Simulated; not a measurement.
# AlP (F-43m): refractive index against wavelength

The refractive index of AlP (F-43m) below the direct gap (3.35 eV on the mesh) is read from one computed spectrum, n = √(Re ε).

Cell: a, b, c = 3.854, 3.854, 3.854 Å (primitive vectors), 2 atoms.

Method: PBE, independent particles, k-mesh 12×12×12 with interpolation inside its cells, Gaussian parameter 0.15 eV.

Launch of the response step: `dft run input.yaml --threads 4 --pin off --max-ram 8192MiB --backend cpu --events-out ev --progress --plain --runs-dir out`. The run took 5 s, on 4 threads of Arm Neoverse V1 (shared host).

```
wavelength (nm)  photon energy E (eV)       n
           1550                 0.800  2.9867
           1310                 0.946  3.0017
           1064                 1.165  3.0296
            850                 1.459  3.0785
            700                 1.771  3.1481
            633                 1.959       ?
            532                 2.331  3.3351
```

In the single-oscillator model n² − 1 = E₀E_d/(E₀² − E²), so 1/(n² − 1) = E₀/E_d − E²/(E₀E_d) is linear in E².

Working, on the rows shown:

| x = E² (eV²) | y = 1/(n² − 1) |
| --- | --- |
| 0.639837 | 0.126257 |
| 0.895757 | 0.124841 |
| 1.35784 | 0.122272 |
| 2.12762 | 0.117964 |
| 3.13716 | 0.112227 |
| 5.43137 | 0.098786 |

Means: x̄ = 2.2649, ȳ = 0.11706. Σ(x − x̄)(y − ȳ) = -0.09253, Σ(x − x̄)² = 16.14. Slope = -0.09253 / 16.14 = -0.005731; intercept = ȳ − slope · x̄ = 0.13004. Turned back into n, the line misses the rows shown by at most 0.0021.

Question: Fill in the last column of the withheld row.

Answer: At x = 3.8364 the line gives y = 0.10805, that is 3.2023. The run gave 3.2003, so the interpolation is off by 0.002, 0.6 % of the range in the table.

Refitted with all rows, the slope is -0.00572 and the intercept 0.13003. These give E₀ = √(intercept/−slope) = 4.77 eV and E_d = E₀/intercept = 36.7 eV; E₀ is 1.4 times the direct gap. The electronic limit at long wavelengths, without lattice vibrations, is n = √(1 + 1/intercept) = 2.948. The cell comes from an older database entry, whose edges can be off by a per cent or so. Excitons are left out and so are local fields; PBE gaps are as a rule too small.

[Logs are printed without paths, hosts, clocks, repeated set-up lines and the standing remarks that a program may print on its own settings, such as how far it seeks lower states.]
